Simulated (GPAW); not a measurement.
An input for GPAW 26.7.0 (SnO (Romarchite)):

```python
import json
import numpy as np
from gpaw.mpi import world
from ase import Atoms
from gpaw import GPAW, PW, FermiDirac

atoms = Atoms(['Sn', 'Sn', 'O', 'O'],
    cell=[[3.8362123471, 0.0000000000, 0.0000000000],
      [0.0000000000, 3.8362123471, 0.0000000000],
      [0.0000000000, 0.0000000000, 4.8887318301]],
    scaled_positions=[[0.5000000000, 0.0000000000, 0.2369000000],
      [0.0000000000, 0.5000000000, 0.7631000000],
      [0.0000000000, 0.0000000000, 0.0000000000],
      [0.5000000000, 0.5000000000, 0.0000000000]],
    pbc=(True, True, True))
calc = GPAW(mode=PW(600),
    xc='LDA',
    kpts={'size': (6, 6, 6), 'gamma': True},
    occupations=FermiDirac(0.001),
    nbands=-8,
    convergence={'density': 1e-6, 'bands': -3},
    maxiter=100,
    txt='gs.txt')
atoms.calc = calc
res = {'energy': atoms.get_potential_energy()}
kpts = calc.get_ibz_k_points()
res['kpts'] = kpts
res['eigenvalues'] = [calc.get_eigenvalues(kpt=k) for k in range(len(kpts))]
res['n_electrons'] = calc.get_number_of_electrons()
calc.write('gs.gpw')

if world.rank == 0:
    with open('result.json', 'w') as f:
        json.dump(res, f, default=lambda x: x.tolist())
```

```sh
mpirun -n 4 gpaw python run.py
```

Q: How long will it take on 4 MPI ranks of Arm Neoverse V1, shared host, and how much memory?

It took 17 s; on shared hardware allow 8.3 s to 33 s. Peak host memory was 0.74 GiB.

[Paths, hosts, dates, memory and timing lines, banners, echoed tables and standing remarks are left out of the program output.]

[Logs are printed without paths, hosts, clocks, repeated set-up lines and the standing remarks that a program may print on its own settings, such as how far it seeks lower states.]

[Runs of the session that timed out or met a known fault of the program may be left out.]

[Hosts, paths, dates, database ids (printed as entryN), source tags and the programs' standing remarks are cut or masked in the printed files.]
